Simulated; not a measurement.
# P_Mg in MgF2 (P4_2/mnm), charge +2

Aim: the structure, spin and electronic states of P_Mg in MgF2 (P4_2/mnm) with charge +2. The model is a cell of 72 host atoms with 1 Mg taken out and 1 P put in.

Main program and level: unnamed code; plane-wave PAW DFT, PBEsol; relaxation and single points of a defect supercell at fixed charge in a uniform background.

## Step 1: The starting structure

The cell holds 72 atoms: 23 Mg, 48 F and 1 P. Its edges and angles: a = 9.279 Å, b = 9.279 Å, c = 9.191 Å, α = 90.0°, β = 90.0°, γ = 90.0°. It derives from MgF2 (space group P4_2/mnm). Nearest the centre at fractional (0.500, 0.500, 0.667): P68 at 0.00 Å, F15 at 1.99 Å, F71 at 1.99 Å, F28 at 2.00 Å, F54 at 2.00 Å, F34 at 2.00 Å, F48 at 2.00 Å, Mg62 at 3.06 Å. The cell carries charge +2.

Screening for the image-charge correction: ε∞ = (2.03, 2.03, 2.06), ε0 = (5.73, 5.73, 4.84), from a response run on this crystal (DFPT, PBEsol) at that run's own cell.

The cell's shortest repeat is 9.2 Å.

The total moment is held at 1 μB.

## Step 2: Geometry, PBEsol

Random displacements of about 0.05 Å break the site symmetry at the start, so that the relaxation can reach a distorted minimum if there is one. Forces are taken at one point at (¼, ¼, ¼). The cell holds 2 electrons fewer than the neutral one, with a uniform background that keeps it neutral on the whole. The electron count is odd, so at least one spin is unpaired; this run locks the moment at 1 μB.

A first try with fixed occupations did not converge (60 cycles in all, 2 min). This run has a Fermi–Dirac width of 0.01 eV.

qp2_M1.relax_smeared/input.yaml

```yaml
crystal:
  lattice:
    - [9.27873723, 0.0, 0.0]
    - [0.0, 9.27873723, 0.0]
    - [0.0, 0.0, 9.19092355]
  atoms:
    - { symbol: Mg, position: [0.25, 0.25, 0.16666667] }
    - { symbol: Mg, position: [0.0, 0.0, 0.0] }
    - { symbol: F, position: [0.34826869, 0.34826869, 0.0] }
    - { symbol: F, position: [0.40173131, 0.09826869, 0.16666667] }
    - { symbol: F, position: [0.15173131, 0.15173131, 0.0] }
    - { symbol: F, position: [0.09826869, 0.40173131, 0.16666667] }
    - { symbol: Mg, position: [0.25, 0.25, 0.5] }
    - { symbol: Mg, position: [0.0, 0.0, 0.33333333] }
    - { symbol: F, position: [0.34826869, 0.34826869, 0.33333333] }
    - { symbol: F, position: [0.40173131, 0.09826869, 0.5] }
    - { symbol: F, position: [0.15173131, 0.15173131, 0.33333333] }
    - { symbol: F, position: [0.09826869, 0.40173131, 0.5] }
    - { symbol: Mg, position: [0.25, 0.25, 0.83333333] }
    - { symbol: Mg, position: [0.0, 0.0, 0.66666667] }
    - { symbol: F, position: [0.34826869, 0.34826869, 0.66666667] }
    - { symbol: F, position: [0.40173131, 0.09826869, 0.83333333] }
    - { symbol: F, position: [0.15173131, 0.15173131, 0.66666667] }
    - { symbol: F, position: [0.09826869, 0.40173131, 0.83333333] }
    - { symbol: Mg, position: [0.25, 0.75, 0.16666667] }
    - { symbol: Mg, position: [0.0, 0.5, 0.0] }
    - { symbol: F, position: [0.34826869, 0.84826869, 0.0] }
    - { symbol: F, position: [0.40173131, 0.59826869, 0.16666667] }
    - { symbol: F, position: [0.15173131, 0.65173131, 0.0] }
    - { symbol: F, position: [0.09826869, 0.90173131, 0.16666667] }
    - { symbol: Mg, position: [0.25, 0.75, 0.5] }
    - { symbol: Mg, position: [0.0, 0.5, 0.33333333] }
    - { symbol: F, position: [0.34826869, 0.84826869, 0.33333333] }
    - { symbol: F, position: [0.40173131, 0.59826869, 0.5] }
    - { symbol: F, position: [0.15173131, 0.65173131, 0.33333333] }
    - { symbol: F, position: [0.09826869, 0.90173131, 0.5] }
    - { symbol: Mg, position: [0.25, 0.75, 0.83333333] }
    - { symbol: Mg, position: [0.0, 0.5, 0.66666667] }
    - { symbol: F, position: [0.34826869, 0.84826869, 0.66666667] }
    - { symbol: F, position: [0.40173131, 0.59826869, 0.83333333] }
    - { symbol: F, position: [0.15173131, 0.65173131, 0.66666667] }
    - { symbol: F, position: [0.09826869, 0.90173131, 0.83333333] }
    - { symbol: Mg, position: [0.75, 0.25, 0.16666667] }
    - { symbol: Mg, position: [0.5, 0.0, 0.0] }
    - { symbol: F, position: [0.84826869, 0.34826869, 0.0] }
    - { symbol: F, position: [0.90173131, 0.09826869, 0.16666667] }
    - { symbol: F, position: [0.65173131, 0.15173131, 0.0] }
    - { symbol: F, position: [0.59826869, 0.40173131, 0.16666667] }
    - { symbol: Mg, position: [0.75, 0.25, 0.5] }
    - { symbol: Mg, position: [0.5, 0.0, 0.33333333] }
    - { symbol: F, position: [0.84826869, 0.34826869, 0.33333333] }
    - { symbol: F, position: [0.90173131, 0.09826869, 0.5] }
    - { symbol: F, position: [0.65173131, 0.15173131, 0.33333333] }
    - { symbol: F, position: [0.59826869, 0.40173131, 0.5] }
    - { symbol: Mg, position: [0.75, 0.25, 0.83333333] }
    - { symbol: Mg, position: [0.5, 0.0, 0.66666667] }
    - { symbol: F, position: [0.84826869, 0.34826869, 0.66666667] }
    - { symbol: F, position: [0.90173131, 0.09826869, 0.83333333] }
    - { symbol: F, position: [0.65173131, 0.15173131, 0.66666667] }
    - { symbol: F, position: [0.59826869, 0.40173131, 0.83333333] }
    - { symbol: Mg, position: [0.75, 0.75, 0.16666667] }
    - { symbol: Mg, position: [0.5, 0.5, 0.0] }
    - { symbol: F, position: [0.84826869, 0.84826869, 0.0] }
    - { symbol: F, position: [0.90173131, 0.59826869, 0.16666667] }
    - { symbol: F, position: [0.65173131, 0.65173131, 0.0] }
    - { symbol: F, position: [0.59826869, 0.90173131, 0.16666667] }
    - { symbol: Mg, position: [0.75, 0.75, 0.5] }
    - { symbol: Mg, position: [0.5, 0.5, 0.33333333] }
    - { symbol: F, position: [0.84826869, 0.84826869, 0.33333333] }
    - { symbol: F, position: [0.90173131, 0.59826869, 0.5] }
    - { symbol: F, position: [0.65173131, 0.65173131, 0.33333333] }
    - { symbol: F, position: [0.59826869, 0.90173131, 0.5] }
    - { symbol: Mg, position: [0.75, 0.75, 0.83333333] }
    - { symbol: P, position: [0.5, 0.5, 0.66666667] }
    - { symbol: F, position: [0.84826869, 0.84826869, 0.66666667] }
    - { symbol: F, position: [0.90173131, 0.59826869, 0.83333333] }
    - { symbol: F, position: [0.65173131, 0.65173131, 0.66666667] }
    - { symbol: F, position: [0.59826869, 0.90173131, 0.83333333] }
  host:
    repeats: [2, 2, 3]
    atoms:
      - { symbol: Mg, position: [0.5, 0.5, 0.5] }
      - { symbol: Mg, position: [0.0, 0.0, 0.0] }
      - { symbol: F, position: [0.69653738, 0.69653738, 0.0] }
      - { symbol: F, position: [0.80346262, 0.19653738, 0.5] }
      - { symbol: F, position: [0.30346262, 0.30346262, 0.0] }
      - { symbol: F, position: [0.19653738, 0.80346262, 0.5] }
total_charge: 2
basis:
  ecutwfc: 420
  xc_grid: 2
hamiltonian:
  xc: pbesol
  pseudopotentials: { kind: paw, paw: { folder: soft_1 }, xc_functional: pbe }
kpoints:
  mp_grid: { grid: [1, 1, 1], shift: [0.25, 0.25, 0.25] }
magnetization:
  spin_polarized: true
  initial_magnetization: 1
  spin_locking: { lock_magnetization: hard }
scf:
  occupations: { method: fermi_dirac, width: 0.01 }
  max_iter: 60
output:
  forces: true
  charged_corrections:
    epsilon: [2.03, 2.03, 2.06]
    static_epsilon: [5.73, 5.73, 4.84]
    defect_position: [0.5, 0.5, 0.666667]
relax:
  f_tol: 0.02
  max_steps: 80
  random_displacement: { amplitude: 0.05, seed: 5018 }
checkpoint:
  write: "../qp2_M1.relax_smeared.run"
  compress: false
  write_wavefunctions: true
  write_every: 100000
```

On the command line:

```
> dft run input.yaml --threads 4 --pin off --max-ram 15073MiB --backend cpu --events-out ev --progress --plain --runs-dir out
```

Numbers of over 12 decimals in the logs are rounded to 6 here.

The program printed:

```text
[... repeated set-up lines and file paths are left out, and long positions are rounded to six places ...]
Engine: dft, aarch64-unknown-linux-gnu
Pseudopotentials: kind: paw
Pseudopotential: Mg, paw, valence charge 10, recommended cutoff 420 eV (normal), soft_1/Mg.paw
Pseudopotential: F, paw, valence charge 7, recommended cutoff 420 eV (normal), soft_1/F.paw
Pseudopotential: P, paw, valence charge 5, recommended cutoff 420 eV (normal), soft_1/P.paw
Functional definition: PBEsol
  exchange = pbesol_x
  correlation = pbesol_c
Crystal: 72 atoms, lattice volume = 791.292 Å³
Basis set: ecut = 420 eV, 15483 PW (Γ), exchange–correlation on 128×128×128 points (8 copies of the dense FFT grid, shifted against one another)
Bands: 357, of which v1, the nominal top of the filled ones, is band 285 counted from 1 (284 counted from 0)
Symmetry: 1 space group operations
k-points: 1
Non-local potential: Mg, projectors of the file, l = 0: 3, l = 1: 2, l = 2: 1
Non-local potential: F, projectors of the file, l = 0: 2, l = 1: 2, l = 2: 1
Non-local potential: P, projectors of the file, l = 0: 2, l = 1: 2, l = 2: 1
PAW form: soft (Blöchl's): semilocal exchange-correlation on the pseudo side does not see the compensation charge
PAW frozen core: Mg, regenerated for the run's functional, and the local potential with it (the file was generated under x = pbe(κ = 0.804, μ = 0.219515), c = pbe(β = 0.066725))
PAW frozen core: F, regenerated for the run's functional, and the local potential with it (the file was generated under x = pbe(κ = 0.804, μ = 0.219515), c = pbe(β = 0.066725))
PAW frozen core: P, regenerated for the run's functional, and the local potential with it (the file was generated under x = pbe(κ = 0.804, μ = 0.219515), c = pbe(β = 0.066725))
PAW one-centre angular grid: Mg, 110 points (default); XC on 64 Gauss nodes
PAW one-centre angular grid: F, 110 points (default); XC on 64 Gauss nodes
PAW one-centre angular grid: P, 110 points (default); XC on 64 Gauss nodes
Initial density: superposition of atomic densities (chi_scale 0.1, normalization cell, long waves kept (reshape's long-wave potential 0.43 eV rms))
Starting moments: Σ|m| = 1 μB on 72 of 72 sites
Initial wavefunctions: pseudopotential atomic-orbital guess
Functional: x = pbesol(κ = 0.804, μ = 0.123457), c = pbesol(β = 0.046)
SCF iter   1: F=—  HF=-83293.828155 eV  |F-HF|=—  |Δ(HF+E_count)|=         —  Δρ=6.04e-2 (↑5.66e-2 ↓6.04e-2)  dr2=9.17e1  dr2_m=1.86e-1  M=1.000 μB ∫|m|=1.035 μB  β_m=0.30  ethr=3.10e-3  ⟨swp⟩=6.0  Hψ=2756  notcnv=0  defer=68
preconditioner: auto → Resta (q_TF=auto, 2.582 Å⁻¹)  ε∞=3.0  [insulator: Δε(μ)=1.849 eV  Ē_g=18.296 eV  σ=0.010 eV  W_gap=1.00  n_scr=250 (ndim 8)  ℏωp=25.9 eV  f_vac=0.003  D(μ)=0.00/eV (n_scr^D=0)  ε∞_Penn≈3.0]
spin=Collinear: Resta preconditioning applied to the charge; magnetization (m = ρ↑ − ρ↓) channel mixes plain (no charge-response kernel on spin).
SCF iter   2: F=—  HF=-83273.613009 eV  |F-HF|=—  |Δ(HF+E_count)|=    2.02e1  Δρ=3.77e-2 (↑3.49e-2 ↓3.77e-2)  dr2=4.11e1  dr2_m=1.25e-1  M=1.000 μB ∫|m|=1.057 μB  β_m=0.54  ethr=3.10e-3  ⟨swp⟩=2.5  Hψ=1362  notcnv=0  defer=130
SCF iter   3: F=—  HF=-83260.389721 eV  |F-HF|=—  |Δ(HF+E_count)|=    1.32e1  Δρ=1.04e-2 (↑9.35e-3 ↓1.04e-2)  dr2=3.93e0  dr2_m=8.70e-3  M=1.000 μB ∫|m|=1.056 μB  β_m=0.60  ethr=3.10e-3  ⟨swp⟩=3.0  Hψ=1361  notcnv=0  defer=137
SCF iter   4: F=—  HF=-83259.811955 eV  |F-HF|=—  |Δ(HF+E_count)|=   5.78e-1  Δρ=1.87e-2 (↑3.72e-3 ↓1.87e-2)  dr2=4.00e0  dr2_m=5.54e-1  M=1.000 μB ∫|m|=1.146 μB  β_m=0.63  ethr=6.92e-4  ⟨swp⟩=3.5  Hψ=1217  notcnv=0  defer=136
SCF iter   5: F=—  HF=-83259.475353 eV  |F-HF|=—  |Δ(HF+E_count)|=   3.37e-1  Δρ=7.31e-3 (↑3.76e-3 ↓7.31e-3)  dr2=9.56e-1  dr2_m=4.37e-2  M=1.000 μB ∫|m|=1.091 μB  β_m=0.56  ethr=6.92e-4  ⟨swp⟩=2.5  Hψ=1018  notcnv=0  defer=136
SCF iter   6: F=—  HF=-83259.337420 eV  |F-HF|=—  |Δ(HF+E_count)|=   1.38e-1  Δρ=4.32e-3 (↑1.32e-3 ↓4.32e-3)  dr2=2.50e-1  dr2_m=3.02e-2  M=1.000 μB ∫|m|=1.075 μB  β_m=0.67  ethr=1.68e-4  ⟨swp⟩=2.0  Hψ=830  notcnv=0  defer=136
SCF iter   7: F=—  HF=-83259.317891 eV  |F-HF|=—  |Δ(HF+E_count)|=   1.95e-2  Δρ=2.18e-3 (↑6.91e-4 ↓2.18e-3)  dr2=6.14e-2  dr2_m=1.00e-2  M=1.000 μB ∫|m|=1.065 μB  β_m=0.83  ethr=4.39e-5  ⟨swp⟩=3.0  Hψ=648  notcnv=0  defer=136
SCF iter   8: F=—  HF=-83259.345179 eV  |F-HF|=—  |Δ(HF+E_count)|=   2.73e-2  Δρ=5.08e-3 (↑7.73e-4 ↓5.08e-3)  dr2=3.87e-1  dr2_m=4.38e-2  M=1.000 μB ∫|m|=1.090 μB  β_m=0.62  ethr=1.08e-5  ⟨swp⟩=3.0  Hψ=980  notcnv=0  defer=136  recentre
SCF iter   9: F=—  HF=-83259.315704 eV  |F-HF|=—  |Δ(HF+E_count)|=   2.95e-2  Δρ=1.07e-3 (↑2.51e-4 ↓1.07e-3)  dr2=1.81e-2  dr2_m=1.80e-3  M=1.000 μB ∫|m|=1.065 μB  β_m=0.54  ethr=1.08e-5  ⟨swp⟩=3.0  Hψ=1132  notcnv=0  defer=136
SCF iter  10: F=—  HF=-83259.317803 eV  |F-HF|=—  |Δ(HF+E_count)|=   2.10e-3  Δρ=2.35e-3 (↑1.52e-4 ↓2.35e-3)  dr2=7.95e-2  dr2_m=9.93e-3  M=1.000 μB ∫|m|=1.071 μB  β_m=0.54  ethr=3.18e-6  ⟨swp⟩=3.0  Hψ=883  notcnv=0  defer=136  recentre
SCF iter  11: F=—  HF=-83259.316547 eV  |F-HF|=—  |Δ(HF+E_count)|=   1.26e-3  Δρ=1.99e-3 (↑7.18e-5 ↓1.99e-3)  dr2=5.90e-2  dr2_m=7.14e-3  M=1.000 μB ∫|m|=1.065 μB  β_m=0.48  ethr=3.18e-6  ⟨swp⟩=3.0  Hψ=591  notcnv=0  defer=136
[...]
relax step   8: F+E_penalty+E_count = -83262.34832520 eV  Δ(F+E_penalty+E_count) = +3.360e-2 eV  max|allowed force component| = 7.030e-1 eV/Å  Δτ_max = 0.1961 Å  (8 SCF iters, dr2 threshold 1.12e-6 eV, rejected (line search))
relax step   9: F+E_penalty+E_count = -83262.41767474 eV  Δ(F+E_penalty+E_count) = -3.575e-2 eV  max|allowed force component| = 2.228e-1 eV/Å  Δτ_max = 0.0958 Å  (9 SCF iters, accepted)
relax step  10: F+E_penalty+E_count = -83262.47298918 eV  Δ(F+E_penalty+E_count) = -5.531e-2 eV  max|allowed force component| = 1.206e-1 eV/Å  Δτ_max = 0.1000 Å  (6 SCF iters, dr2 threshold 4.96e-5 eV, accepted)
relax step  11: F+E_penalty+E_count = -83262.48727684 eV  Δ(F+E_penalty+E_count) = -1.429e-2 eV  max|allowed force component| = 2.435e-2 eV/Å  Δτ_max = 0.0771 Å  (7 SCF iters, dr2 threshold 4.26e-6 eV, accepted)
[...]
relax step  12: F+E_penalty+E_count = -83262.48766962 eV  Δ(F+E_penalty+E_count) = -3.928e-4 eV  max|allowed force component| = 1.696e-2 eV/Å  Δτ_max = 0.0060 Å  (7 SCF iters, accepted)
NSCF: frozen V_eff on 1 k-points
the band table was solved once a step of the walk had ended and its energy, with any forces and stress, was formed, with the checks that follow a solve (2726 applications of the Hamiltonian). They found nothing against the state; [...]
SCF converged after 7 iterations
Stability checked in part: among states of this total moment the steps that led to this state did not find it unstable. No probe was made; neither looks for a lower state of another moment (fixed_total_moment; see scf.lower_state_search)
Magnetization: 1.0000 μB (285.0000 up, 284.0000 down)
Absolute magnetization: 1.0474 μB (∫|ρ↑−ρ↓|, with the PAW one-centre terms)
Spin contamination: 0.0011 ħ² per cell (⟨S²⟩ above its minimum at these occupations)
Per-site moments (μB) at R_I (Å): [(9.890632998727328e-6, 0.818823), (2.7603371194294725e-6, 0.813141), (0.000274513, 0.810203), [... 69 left out ...]
Free energy (F): -83262.487670 eV
Harris-Foulkes:  -83262.487670 eV  (|F-HF|=4.51e-9)
Internal energy: -83262.487670 eV  (E = F + TS)
E sigma→0 (E₀):  -83262.487670 eV
Fermi energy:    5.408571 (↑ 7.339672, ↓ 4.056708) eV
--- Per-component energies (eV) ---
  E_band       = -9563.843243
  E_kinetic    = 11223.177203
  E_local      = -64962.991428  (includes V_loc(G=0)·N_el)
  E_nonlocal   = 8717.886186
  E_hartree    = 22750.053862
  E_xc         = -4335.583236
  E_vxc        = -5567.546305  (∫ρ·V_xc dr)
  E_paw        = -16724.285904  (= ΣΔE_a)
  E_vpaw       = -4474.507299  (= ΣTr[D̂ρ^β])
  E_aug_tail   = 0.029893  (compensation charges beyond the density's cutoff)
  E_ewald      = -39934.211422
  E_core_change = 3.437177  (= ΣΔE_core)
  E_smearing   = -0.000000  (= −TS)
  E_closure    = 0.000000  (closes the sum)
  E_deformation_potential = 25.665775  (in the stress; not in F)
  Σ components = -83262.487670   (vs F -83262.487670, Δ=0.00e0)
--- Forces (eV/Å), atoms counted from 1 ---
  atom   1  Mg     0.00046398     0.00142303     0.00100372
  atom   2  Mg     0.00048534    -0.00086943    -0.00008324
  [... 12 atoms left out ...]
  atom  15  F     -0.00037539    -0.00206920     0.00031479
  [... 12 atoms left out ...]
  atom  28  F      0.00867685    -0.00913228     0.00004382
  [... 5 atoms left out ...]
  atom  34  F      0.00713288    -0.00740395     0.00165735
  atom  35  F      0.00084615    -0.00077178     0.00023375
  [... 12 atoms left out ...]
  atom  48  F     -0.00074967     0.00086845    -0.00198033
  [... 5 atoms left out ...]
  atom  54  F     -0.00055174     0.00028667     0.00094320
  [... 1 atom left out ...]
  atom  56  Mg    -0.00201752     0.00286360    -0.00891055
  [... 5 atoms left out ...]
  atom  62  Mg    -0.00149079     0.00257612     0.00840051
  [... 5 atoms left out ...]
  atom  68  P     -0.01686212     0.01695911     0.00034678
  [... 2 atoms left out ...]
  atom  71  F      0.00060978    -0.00063668     0.00067266
  [... 1 atom left out ...]
  max |Σ_I F_I| component: 5.50e-5 eV/Å
--- Charged-cell corrections in eV (Makov–Payne, q = +2.000 e, ε = [5.730, 5.730, 4.840]) ---
  F (periodic)     = -83262.487670  (uncorrected; the corrections below are reported, never added to it)
  E_corr1          = +1.627891  (monopole, q²α_M/2ε̄L, of the cell on which ε is isotropic)
  F Makov-Payne    = -83260.859779  (F + E_corr1; no measured alignment; for a localised charge, not one spread in a band: unchecked)
  no potential alignment in this run, which stands beside a crystal: run the host's input off dft write-host-input, and read the two finished runs by dft place-levels (neither reads a slab, a wire or a sheet, whose cell leaves a vacuum)
--- Band table (eV) ---
  k-point 0 ↑: bands = ["-68.6245", "-68.6219", "-68.3340", "-68.3326", [... 349 left out ...] "17.7475", "17.7954", "17.8228", "17.8558"]
  k-point 0 ↓: bands = ["-68.6241", "-68.6215", "-68.3337", "-68.3323", [... 349 left out ...] "17.7559", "17.8012", "17.8331", "17.8682"]
--- Relaxed structure (12 steps of the walk, 11 accepted, 0 SCFs on fresh bases) ---
  F+E_penalty+E_count = -83262.48766962 eV   max|allowed force component| = 1.696e-2 eV/Å
  atoms:
    - { symbol: Mg, position: [0.250553, 0.251731, 0.166007] }
    - { symbol: Mg, position: [-0.001322, 0.000942, 0.002614] }
    [... 12 atoms left out ...]
    - { symbol: F, position: [0.364980, 0.366739, 0.665971] }
    [... 12 atoms left out ...]
    - { symbol: F, position: [0.414183, 0.585523, 0.534556] }
    [... 5 atoms left out ...]
    - { symbol: F, position: [0.414194, 0.585514, 0.797421] }
    - { symbol: F, position: [0.152459, 0.653033, 0.666027] }
    [... 12 atoms left out ...]
    - { symbol: F, position: [0.596067, 0.403556, 0.497616] }
    [... 5 atoms left out ...]
    - { symbol: F, position: [0.596120, 0.403514, 0.834519] }
    [... 1 atom left out ...]
    - { symbol: Mg, position: [0.504104, 0.495522, 0.008155] }
    [... 5 atoms left out ...]
    - { symbol: Mg, position: [0.504070, 0.495560, 0.323884] }
    [... 5 atoms left out ...]
    - { symbol: P, position: [0.502295, 0.497390, 0.665980] }
    [... 2 atoms left out ...]
    - { symbol: F, position: [0.633017, 0.634793, 0.665958] }
    [... 1 atom left out ...]
```

It took 6.1 min on 4 threads of Arm Neoverse V1, shared host; peak memory 3.1 GiB; 24 min of CPU time.

Relaxation path:

```tsv
step	energy less that of the first step (eV)	largest force component (eV/Å)
1	0.0000	1.8178
2	-1.1817	1.7402
3	-2.8955	0.4274
4	-3.0360	0.1375
5	-3.0592	0.0535
6	-3.0629	0.0317
7	-3.0644	0.0564
8	-3.0308	0.7030
9	-3.1002	0.2228
10	-3.1555	0.1206
11	-3.1698	0.0243
12	-3.1702	0.0170
```

Relaxation step 8 was tried and not accepted.

The atoms that moved most (Å, from the sites as typed, ahead of the random displacement, the mean shift of all atoms taken out):

```tsv
atom	dx	dy	dz	length
F34	0.118	-0.117	-0.324	0.364
F28	0.118	-0.117	0.323	0.364
F15	0.158	0.172	-0.001	0.233
F71	-0.171	-0.156	-0.001	0.232
Mg25	-0.112	0.112	0.012	0.158
Mg31	-0.112	0.112	-0.012	0.158
Mg7	-0.061	-0.053	-0.069	0.107
Mg13	-0.061	-0.053	0.069	0.106
```

The largest force component ends at 0.0170 eV/Å, within the tolerance of 0.02 eV/Å. The energy fell by 3.17 eV, counted from the randomly displaced start.

Neighbours of P68 at the end:

```tsv
atom	distance (Å)
F28	1.672
F34	1.672
F15	1.759
F71	1.760
F48	1.977
F54	1.979
Mg62	3.144
Mg56	3.145
```

(Continued in part 2 of 2.)

[Logs are printed without paths, hosts, clocks, repeated set-up lines and the standing remarks that a program may print on its own settings, such as how far it seeks lower states.]

[Hosts, paths, dates, database ids (printed as entryN), source tags and the programs' standing remarks are cut or masked in the printed files.]

[A defect's name tells the site on which it was built; relaxed atoms can leave that site.]

[For some hosts the program warned that the k-mesh of the response run may be too coarse for force constants and the static dielectric constant; such warnings are not shown here.]
